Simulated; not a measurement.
**Br_O (+1) in a 54-atom cell of CaO (Fm-3m)**

Wanted: the geometry of Br_O at charge +1 in CaO (Fm-3m), and the states that it brings. We take a cell of 54 host atoms with 1 O taken out and 1 Br put in.

Calculated with an electronic-structure code; plane-wave PAW DFT, r2SCAN; relaxation and single points of a defect supercell at fixed charge in a uniform background.

## (1) The starting structure

The cell holds 54 atoms: 27 Ca, 26 O and 1 Br. Cell: a = 10.173 Å, b = 10.173 Å, c = 10.173 Å, α = 60.0°, β = 60.0°, γ = 60.0°. It derives from CaO (space group Fm-3m). Nearest the centre at fractional (0.500, 0.500, 0.500): Br28 at 0.00 Å, Ca51 at 2.40 Å, Ca47 at 2.40 Å, Ca35 at 2.40 Å, Ca45 at 2.40 Å, Ca29 at 2.40 Å, Ca33 at 2.40 Å, O22 at 3.39 Å. The cell carries charge +1.

Screening for the image-charge correction: ε∞ = 3.85, ε0 = 16.67, computed on the host (DFPT, PBEsol, on the r2SCAN cell), and a cell off the functional's own equilibrium shifts the ionic part.

The cell's shortest repeat is 10.2 Å.

## (2) Geometry, r2SCAN

Each atom starts 0.05 Å or so off its site in a random direction: a symmetric start keeps its symmetry, and would miss off-centre moves and Jahn–Teller distortions. Forces are taken at one point at (¼, ¼, ¼). The cell holds 1 electron fewer than the neutral one, with a uniform background that keeps it neutral on the whole.

qp1.relax/input.yaml

```yaml
crystal:
  lattice:
    - [0.0, 7.19307716, 7.19307716]
    - [7.19307716, 0.0, 7.19307716]
    - [7.19307716, 7.19307716, 0.0]
  atoms:
    - { symbol: Ca, position: [0.0, 0.0, 0.0] }
    - { symbol: O, position: [0.16666667, 0.16666667, 0.16666667] }
    - { symbol: Ca, position: [0.0, 0.0, 0.33333333] }
    - { symbol: O, position: [0.16666667, 0.16666667, 0.5] }
    - { symbol: Ca, position: [0.0, 0.0, 0.66666667] }
    - { symbol: O, position: [0.16666667, 0.16666667, 0.83333333] }
    - { symbol: Ca, position: [0.0, 0.33333333, 0.0] }
    - { symbol: O, position: [0.16666667, 0.5, 0.16666667] }
    - { symbol: Ca, position: [0.0, 0.33333333, 0.33333333] }
    - { symbol: O, position: [0.16666667, 0.5, 0.5] }
    - { symbol: Ca, position: [0.0, 0.33333333, 0.66666667] }
    - { symbol: O, position: [0.16666667, 0.5, 0.83333333] }
    - { symbol: Ca, position: [0.0, 0.66666667, 0.0] }
    - { symbol: O, position: [0.16666667, 0.83333333, 0.16666667] }
    - { symbol: Ca, position: [0.0, 0.66666667, 0.33333333] }
    - { symbol: O, position: [0.16666667, 0.83333333, 0.5] }
    - { symbol: Ca, position: [0.0, 0.66666667, 0.66666667] }
    - { symbol: O, position: [0.16666667, 0.83333333, 0.83333333] }
    - { symbol: Ca, position: [0.33333333, 0.0, 0.0] }
    - { symbol: O, position: [0.5, 0.16666667, 0.16666667] }
    - { symbol: Ca, position: [0.33333333, 0.0, 0.33333333] }
    - { symbol: O, position: [0.5, 0.16666667, 0.5] }
    - { symbol: Ca, position: [0.33333333, 0.0, 0.66666667] }
    - { symbol: O, position: [0.5, 0.16666667, 0.83333333] }
    - { symbol: Ca, position: [0.33333333, 0.33333333, 0.0] }
    - { symbol: O, position: [0.5, 0.5, 0.16666667] }
    - { symbol: Ca, position: [0.33333333, 0.33333333, 0.33333333] }
    - { symbol: Br, position: [0.5, 0.5, 0.5] }
    - { symbol: Ca, position: [0.33333333, 0.33333333, 0.66666667] }
    - { symbol: O, position: [0.5, 0.5, 0.83333333] }
    - { symbol: Ca, position: [0.33333333, 0.66666667, 0.0] }
    - { symbol: O, position: [0.5, 0.83333333, 0.16666667] }
    - { symbol: Ca, position: [0.33333333, 0.66666667, 0.33333333] }
    - { symbol: O, position: [0.5, 0.83333333, 0.5] }
    - { symbol: Ca, position: [0.33333333, 0.66666667, 0.66666667] }
    - { symbol: O, position: [0.5, 0.83333333, 0.83333333] }
    - { symbol: Ca, position: [0.66666667, 0.0, 0.0] }
    - { symbol: O, position: [0.83333333, 0.16666667, 0.16666667] }
    - { symbol: Ca, position: [0.66666667, 0.0, 0.33333333] }
    - { symbol: O, position: [0.83333333, 0.16666667, 0.5] }
    - { symbol: Ca, position: [0.66666667, 0.0, 0.66666667] }
    - { symbol: O, position: [0.83333333, 0.16666667, 0.83333333] }
    - { symbol: Ca, position: [0.66666667, 0.33333333, 0.0] }
    - { symbol: O, position: [0.83333333, 0.5, 0.16666667] }
    - { symbol: Ca, position: [0.66666667, 0.33333333, 0.33333333] }
    - { symbol: O, position: [0.83333333, 0.5, 0.5] }
    - { symbol: Ca, position: [0.66666667, 0.33333333, 0.66666667] }
    - { symbol: O, position: [0.83333333, 0.5, 0.83333333] }
    - { symbol: Ca, position: [0.66666667, 0.66666667, 0.0] }
    - { symbol: O, position: [0.83333333, 0.83333333, 0.16666667] }
    - { symbol: Ca, position: [0.66666667, 0.66666667, 0.33333333] }
    - { symbol: O, position: [0.83333333, 0.83333333, 0.5] }
    - { symbol: Ca, position: [0.66666667, 0.66666667, 0.66666667] }
    - { symbol: O, position: [0.83333333, 0.83333333, 0.83333333] }
  host:
    repeats: [3, 3, 3]
    atoms:
      - { symbol: Ca, position: [0.0, 0.0, 0.0] }
      - { symbol: O, position: [0.5, 0.5, 0.5] }
total_charge: 1
basis:
  ecutwfc: 500
  xc_grid: 2
hamiltonian:
  xc: r2scan
  pseudopotentials: { kind: paw, paw: { folder: soft_1 } }
kpoints:
  mp_grid: { grid: [1, 1, 1], shift: [0.25, 0.25, 0.25] }
scf:
  occupations: { method: fixed }
  max_iter: 80
output:
  forces: true
  charged_corrections:
    epsilon: 3.85
    static_epsilon: 16.67
    defect_position: [0.5, 0.5, 0.5]
relax:
  f_tol: 0.02
  max_steps: 80
  random_displacement: { amplitude: 0.05, seed: 915 }
checkpoint:
  write: "../qp1.relax.run"
  compress: false
  write_wavefunctions: true
  write_every: 100000
```

Run with:

```bash
dft run input.yaml --threads 4 --pin off --max-ram 7536MiB --backend cpu --events-out ev --progress --plain --runs-dir out
```

Numbers of over 12 decimals in the logs are rounded to 6 here.

The log of the run:

```text
[... repeated set-up lines and file paths are left out, and long positions are rounded to six places ...]
Engine: dft, aarch64-unknown-linux-gnu
Pseudopotentials: kind: paw
Pseudopotential: Ca, paw, valence charge 10, recommended cutoff 500 eV (meta_gga), soft_1/Ca.paw
Pseudopotential: O, paw, valence charge 6, recommended cutoff 500 eV (meta_gga), soft_1/O.paw
Pseudopotential: Br, paw, valence charge 7, recommended cutoff 500 eV (meta_gga), soft_1/Br.paw
Functional definition: r2SCAN
  parameter k0 = 0.174
  parameter k1 = 0.065
  parameter a1 = 4.9479
  exchange = r2scan_x(k0 = k0, k1 = k1, a1 = a1)
  correlation = r2scan_c
Crystal: 54 atoms, lattice volume = 744.345 Å³
Basis set: ecut = 500 eV, 18883 PW (Γ), exchange–correlation on 150×150×150 points (8 copies of the dense FFT grid, shifted against one another)
Bands: 270, of which v1, the nominal top of the filled ones, is band 216 counted from 1 (215 counted from 0)
Symmetry: 1 space group operations
k-points: 1
Non-local potential: Ca, projectors of the file, l = 0: 3, l = 1: 2, l = 2: 2
Non-local potential: O, projectors of the file, l = 0: 2, l = 1: 2, l = 2: 1
Non-local potential: Br, projectors of the file, l = 0: 2, l = 1: 2, l = 2: 2
PAW form: soft (Blöchl's): semilocal exchange-correlation on the pseudo side does not see the compensation charge
PAW frozen core: Ca, regenerated for the run's functional (the file was generated under x = pbe(κ = 0.804, μ = 0.219515), c = pbe(β = 0.066725))
PAW frozen core: O, regenerated for the run's functional (the file was generated under x = pbe(κ = 0.804, μ = 0.219515), c = pbe(β = 0.066725))
PAW frozen core: Br, regenerated for the run's functional (the file was generated under x = pbe(κ = 0.804, μ = 0.219515), c = pbe(β = 0.066725))
PAW one-centre angular grid: Ca, 302 points (default); XC on 160 Gauss nodes
PAW one-centre angular grid: O, 302 points (default); XC on 160 Gauss nodes
PAW one-centre angular grid: Br, 302 points (default); XC on 160 Gauss nodes
Initial density: superposition of atomic densities (chi_scale 0.1, normalization cell, long waves kept (reshape's long-wave potential 0.06 eV rms))
Initial wavefunctions: pseudopotential atomic-orbital guess
Functional: x = r2scan, c = r2scan; τ floored in thin density (d = 2e-4 eV/Å³)
SCF iter   1: F=—  HF=-66873.039268 eV  |F-HF|=—  |Δ(HF+E_count)|=         —  Δρ=8.51e-2  dr2=4.79e1  dr2_τ=1.25e0  ethr=3.10e-3  ⟨swp⟩=7.0  Hψ=1139  notcnv=0  defer=54
preconditioner: auto → Resta (q_TF=auto, 2.492 Å⁻¹)  ε∞=3.1  [insulator: Δε(μ)=2.897 eV  Ē_g=18.372 eV  n_scr=180 (ndim 8)  ℏωp=26.5 eV  f_vac=0.000  ε∞_Penn≈3.1]
SCF iter   2: F=—  HF=-66867.925530 eV  |F-HF|=—  |Δ(HF+E_count)|=    5.11e0  Δρ=3.58e-2  dr2=1.10e1  dr2_τ=1.46e0  ethr=3.10e-3  ⟨swp⟩=3.0  Hψ=520  notcnv=0  defer=54
SCF iter   3: F=—  HF=-66867.454703 eV  |F-HF|=—  |Δ(HF+E_count)|=   4.71e-1  Δρ=1.80e-2  dr2=2.40e0  dr2_τ=1.97e-1  ethr=2.56e-3  ⟨swp⟩=2.0  Hψ=365  notcnv=0  defer=51
SCF iter   4: F=—  HF=-66868.229300 eV  |F-HF|=—  |Δ(HF+E_count)|=   7.75e-1  Δρ=6.32e-3  dr2=3.21e-1  dr2_τ=1.41e-2  ethr=5.56e-4  ⟨swp⟩=3.0  Hψ=377  notcnv=0  defer=52
SCF iter   5: F=—  HF=-66868.288611 eV  |F-HF|=—  |Δ(HF+E_count)|=   5.93e-2  Δρ=1.90e-3  dr2=2.36e-2  dr2_τ=2.17e-3  ethr=7.44e-5  ⟨swp⟩=3.0  Hψ=412  notcnv=0  defer=52
SCF iter   6: F=—  HF=-66868.286965 eV  |F-HF|=—  |Δ(HF+E_count)|=   1.65e-3  Δρ=4.33e-4  dr2=1.07e-3  dr2_τ=1.60e-4  ethr=5.45e-6  ⟨swp⟩=2.0  Hψ=334  notcnv=0  defer=52
SCF iter   7: F=—  HF=-66868.289201 eV  |F-HF|=—  |Δ(HF+E_count)|=   2.24e-3  Δρ=9.06e-5  dr2=3.59e-5  dr2_τ=6.15e-6  ethr=2.49e-7  ⟨swp⟩=2.0  Hψ=461  notcnv=0  defer=52
SCF iter   8: F=-66868.289227 eV  HF=-66868.289234 eV  |F-HF|=6.44e-6  |Δ(HF+E_count)|=   3.26e-5  Δρ=3.97e-5  dr2=8.89e-6  dr2_τ=1.07e-6  ethr=2.31e-9  ⟨swp⟩=4.0  Hψ=895  notcnv=0
SCF 1 converged in 8 iterations: F = -66868.289227 eV  dr2 = 8.89e-6
  greatest PAW one-centre occupation: 0.995 electrons in one spin orbital (limit 2), on the Ca atom at site 28 (counted from 0), in its partial waves of l = 0
relax step   1: F+E_penalty+E_count = -66868.28922710 eV  Δ(F+E_penalty+E_count) = +0.000e0 eV  max|allowed force component| = 7.161e0 eV/Å  Δτ_max = 0.0000 Å  (8 SCF iters, dr2 threshold 1.00e-5 eV, accepted)
[... the SCF cycles and remarks between the steps are left out from here to the last step ...]
relax step   2: F+E_penalty+E_count = -66872.08748302 eV  Δ(F+E_penalty+E_count) = -3.798e0 eV  max|allowed force component| = 1.724e0 eV/Å  Δτ_max = 0.1949 Å  (6 SCF iters, dr2 threshold 1.00e-4 eV, accepted)
relax step   3: F+E_penalty+E_count = -66872.70927301 eV  Δ(F+E_penalty+E_count) = -6.218e-1 eV  max|allowed force component| = 1.873e-1 eV/Å  Δτ_max = 0.1089 Å  (6 SCF iters, dr2 threshold 1.00e-4 eV, accepted)
relax step   4: F+E_penalty+E_count = -66872.72285509 eV  Δ(F+E_penalty+E_count) = -1.358e-2 eV  max|allowed force component| = 1.558e-2 eV/Å  Δτ_max = 0.0133 Å  (5 SCF iters, dr2 threshold 2.19e-6 eV, accepted)
iter 1 solved again at ethr=3.72e-10 eV; its pass at ethr=3.10e-3 eV (dr2=1.61e-6 eV) is discarded
SCF iter   1: F=—  HF=-66872.722855 eV  |F-HF|=—  |Δ(HF+E_count)|=         —  Δρ=1.61e-5  dr2=1.61e-6  dr2_τ=3.05e-7  ethr=3.72e-10  ⟨swp⟩=1.0  Hψ=656  notcnv=0  defer=48
SCF iter   2: F=—  HF=-66872.722855 eV  |F-HF|=—  |Δ(HF+E_count)|=   1.89e-7  Δρ=9.07e-6  dr2=4.90e-7  dr2_τ=6.03e-8  ethr=3.72e-10  ⟨swp⟩=2.0  Hψ=300  notcnv=0  defer=48
SCF iter   3: F=—  HF=-66872.722856 eV  |F-HF|=—  |Δ(HF+E_count)|=   2.18e-7  Δρ=4.98e-6  dr2=1.62e-7  dr2_τ=2.03e-8  ethr=1.13e-10  ⟨swp⟩=2.0  Hψ=330  notcnv=0  defer=48
SCF iter   4: F=-66872.722856 eV  HF=-66872.722856 eV  |F-HF|=6.40e-10  |Δ(HF+E_count)|=   3.14e-8  Δρ=4.54e-7  dr2=9.18e-10  dr2_τ=2.08e-10  ethr=2.31e-11  ⟨swp⟩=4.0  Hψ=711  notcnv=0
SCF 5 converged in 4 iterations: F = -66872.722856 eV  dr2 = 9.18e-10
relax step   5: F+E_penalty+E_count = -66872.72285554 eV  Δ(F+E_penalty+E_count) = -4.510e-7 eV  max|allowed force component| = 1.543e-2 eV/Å  Δτ_max = 0.0000 Å  (4 SCF iters, accepted)
NSCF: frozen V_eff on 1 k-points
the band table was solved once a step of the walk had ended and its energy, with any forces and stress, was formed, with the checks that follow a solve (1232 applications of the Hamiltonian). They found nothing against the state; [...]
iter 1 solved again at ethr=1.00e-12 eV; its pass at ethr=3.10e-3 eV (dr2=9.77e-10 eV) is discarded
SCF iter   1: F=—  HF=-66872.722856 eV  |F-HF|=—  |Δ(HF+E_count)|=         —  Δρ=4.54e-7  dr2=9.19e-10  dr2_τ=2.08e-10  ethr=1.00e-12  ⟨swp⟩=2.0  Hψ=963  notcnv=0
SCF iter   2: F=-66872.722856 eV  HF=-66872.722856 eV  |F-HF|=2.62e-10  |Δ(HF+E_count)|=  4.80e-10  Δρ=2.63e-7  dr2=3.36e-10  dr2_τ=4.53e-11  ethr=1.00e-12  ⟨swp⟩=2.0  Hψ=463  notcnv=0
SCF 6 converged in 2 iterations: F = -66872.722856 eV  dr2 = 3.36e-10
NSCF: frozen V_eff on 1 k-points
the band table was solved once a step of the walk had ended and its energy, with any forces and stress, was formed, with the checks that follow a solve (875 applications of the Hamiltonian). They found nothing against the state; [...]
SCF converged after 2 iterations
Free energy (F): -66872.722856 eV
Harris-Foulkes:  -66872.722856 eV  (|F-HF|=2.62e-10)
Internal energy: -66872.722856 eV  (E = F + TS)
E sigma→0 (E₀):  -66872.722856 eV
Fermi energy:    7.606847 eV
--- Per-component energies (eV) ---
  E_band       = -2943.447873
  E_kinetic    = 11494.360776
  E_local      = -23824.118261  (includes V_loc(G=0)·N_el)
  E_nonlocal   = 3816.065530
  E_hartree    = 7931.342672
  E_xc         = -5516.617225
  E_vxc        = -7710.291199  (∫ρ·V_xc dr)
  E_paw        = -30139.075740  (= ΣΔE_a)
  E_vpaw       = -3052.640977  (= ΣTr[D̂ρ^β])
  E_aug_tail   = 0.006946  (compensation charges beyond the density's cutoff)
  E_vtau       = 470.484008  (kinetic-family band-sum trace: ∫τ·v_τ [+ j·A + Jᵃ·Aᵃ] dr)
  E_ewald      = -30627.740922
  E_core_change = -6.946632  (= ΣΔE_core)
  E_smearing   = -0.000000  (= −TS)
  E_closure    = 0.000000  (closes the sum)
  E_deformation_potential = 19.558218  (in the stress; not in F)
  Σ components = -66872.722856   (vs F -66872.722856, Δ=0.00e0)
--- Forces (eV/Å), atoms counted from 1 ---
  atom   1  Ca    -0.00152120     0.00064950     0.00170751
  atom   2  O     -0.00354007    -0.00233784    -0.00544837
  [... 9 atoms left out ...]
  atom  12  O     -0.00001347     0.00186479    -0.00091631
  [... 15 atoms left out ...]
  atom  28  Br    -0.00030450    -0.00094913    -0.00138687
  atom  29  Ca    -0.00018542     0.00257115     0.00969821
  atom  30  O     -0.00108501     0.00216509    -0.00110047
  [... 1 atom left out ...]
  atom  32  O      0.00216617     0.00075387    -0.00454239
  atom  33  Ca     0.00238391     0.01201765     0.00347977
  [... 1 atom left out ...]
  atom  35  Ca    -0.00438514    -0.00271991     0.00157872
  [... 9 atoms left out ...]
  atom  45  Ca     0.01435018     0.00285893    -0.00026324
  [... 1 atom left out ...]
  atom  47  Ca     0.00004253    -0.00965035    -0.00443126
  [... 3 atoms left out ...]
  atom  51  Ca    -0.00007542     0.00044446    -0.01596036
  [... 3 atoms left out ...]
  max |Σ_I F_I| component: 3.95e-2 eV/Å
--- Charged-cell corrections in eV (Makov–Payne, q = +1.000 e, ε = 16.670) ---
  F (periodic)     = -66872.722856  (uncorrected; the corrections below are reported, never added to it)
  E_corr1          = +0.137647  (monopole, q²α_M/2εL)
  F Makov-Payne    = -66872.585208  (F + E_corr1; no measured alignment; for a localised charge, not one spread in a band: unchecked)
  no potential alignment in this run, which stands beside a crystal: run the host's input off dft write-host-input, and read the two finished runs by dft place-levels (neither reads a slab, a wire or a sheet, whose cell leaves a vacuum)
--- Band table (eV) ---
  k-point 0: bands = ["-31.4043", "-31.3845", "-31.3801", "-31.3798", [... 262 left out ...] "15.9899", "16.0047", "16.0048", "16.0786"]
--- Relaxed structure (5 steps of the walk, 5 accepted, 0 SCFs on fresh bases) ---
  F+E_penalty+E_count = -66872.72285554 eV   max|allowed force component| = 1.543e-2 eV/Å
  atoms:
    - { symbol: Ca, position: [-0.000243, -7.83411579219235e-5, 0.000517] }
    - { symbol: O, position: [0.166012, 0.166224, 0.166814] }
    [... 9 atoms left out ...]
    - { symbol: O, position: [0.165951, 0.499942, 0.834337] }
    [... 15 atoms left out ...]
    - { symbol: Br, position: [0.499844, 0.499918, 0.500449] }
    - { symbol: Ca, position: [0.315998, 0.316215, 0.684307] }
    - { symbol: O, position: [0.499695, 0.499938, 0.834322] }
    [... 1 atom left out ...]
    - { symbol: O, position: [0.499826, 0.833737, 0.166677] }
    - { symbol: Ca, position: [0.315969, 0.683636, 0.316807] }
    [... 1 atom left out ...]
    - { symbol: Ca, position: [0.315987, 0.683551, 0.684311] }
    [... 9 atoms left out ...]
    - { symbol: Ca, position: [0.683562, 0.316132, 0.316727] }
    [... 1 atom left out ...]
    - { symbol: Ca, position: [0.683536, 0.316151, 0.684249] }
    [... 3 atoms left out ...]
    - { symbol: Ca, position: [0.683524, 0.683733, 0.316687] }
    [... 3 atoms left out ...]
```

The job ended after 1.7 min (4 threads of Arm Neoverse V1, shared host; peak memory 1.9 GiB).

Step by step:

| step | energy less that of the first step (eV) | largest force component (eV/Å) |
| --- | --- | --- |
| 1 | 0.0000 | 7.1608 |
| 2 | -3.7983 | 1.7244 |
| 3 | -4.4200 | 0.1873 |
| 4 | -4.4336 | 0.0156 |
| 5 | -4.4336 | 0.0154 |

The atoms that moved most (Å, from the sites as typed, ahead of the random displacement, the mean shift of all atoms taken out):

| atom | dx | dy | dz | length |
| --- | --- | --- | --- | --- |
| Ca45 | -0.246 | 0.000 | 0.000 | 0.246 |
| Ca51 | 0.000 | -0.001 | 0.246 | 0.246 |
| Ca33 | 0.000 | -0.246 | -0.001 | 0.246 |
| Ca47 | 0.000 | 0.246 | 0.000 | 0.246 |
| Ca29 | 0.000 | 0.000 | -0.245 | 0.245 |
| Ca35 | 0.245 | 0.000 | -0.001 | 0.245 |
| O38 | -0.049 | 0.000 | 0.001 | 0.049 |
| O50 | 0.000 | 0.000 | 0.049 | 0.049 |

The largest force component ends at 0.0154 eV/Å, within the tolerance of 0.02 eV/Å. The energy fell by 4.43 eV, counted from the randomly displaced start.

Neighbours of Br28 at the end:

| atom | distance (Å) |
| --- | --- |
| Ca47 | 2.643 |
| Ca51 | 2.643 |
| Ca35 | 2.643 |
| Ca45 | 2.644 |
| Ca33 | 2.644 |
| Ca29 | 2.644 |
| O40 | 3.395 |
| O34 | 3.395 |
| O46 | 3.395 |
| O22 | 3.395 |
| O26 | 3.395 |
| O44 | 3.395 |
| O32 | 3.396 |
| O10 | 3.396 |
| O30 | 3.396 |
| O16 | 3.396 |

(Continued in part 2 of 2.)

[Logs are printed without paths, hosts, clocks, repeated set-up lines and the standing remarks that a program may print on its own settings, such as how far it seeks lower states.]

[Hosts, paths, dates, database ids (printed as entryN), source tags and the programs' standing remarks are cut or masked in the printed files.]

[A defect's name tells the site on which it was built; relaxed atoms can leave that site.]

[For some hosts the program warned that the k-mesh of the response run may be too coarse for force constants and the static dielectric constant; such warnings are not shown here.]
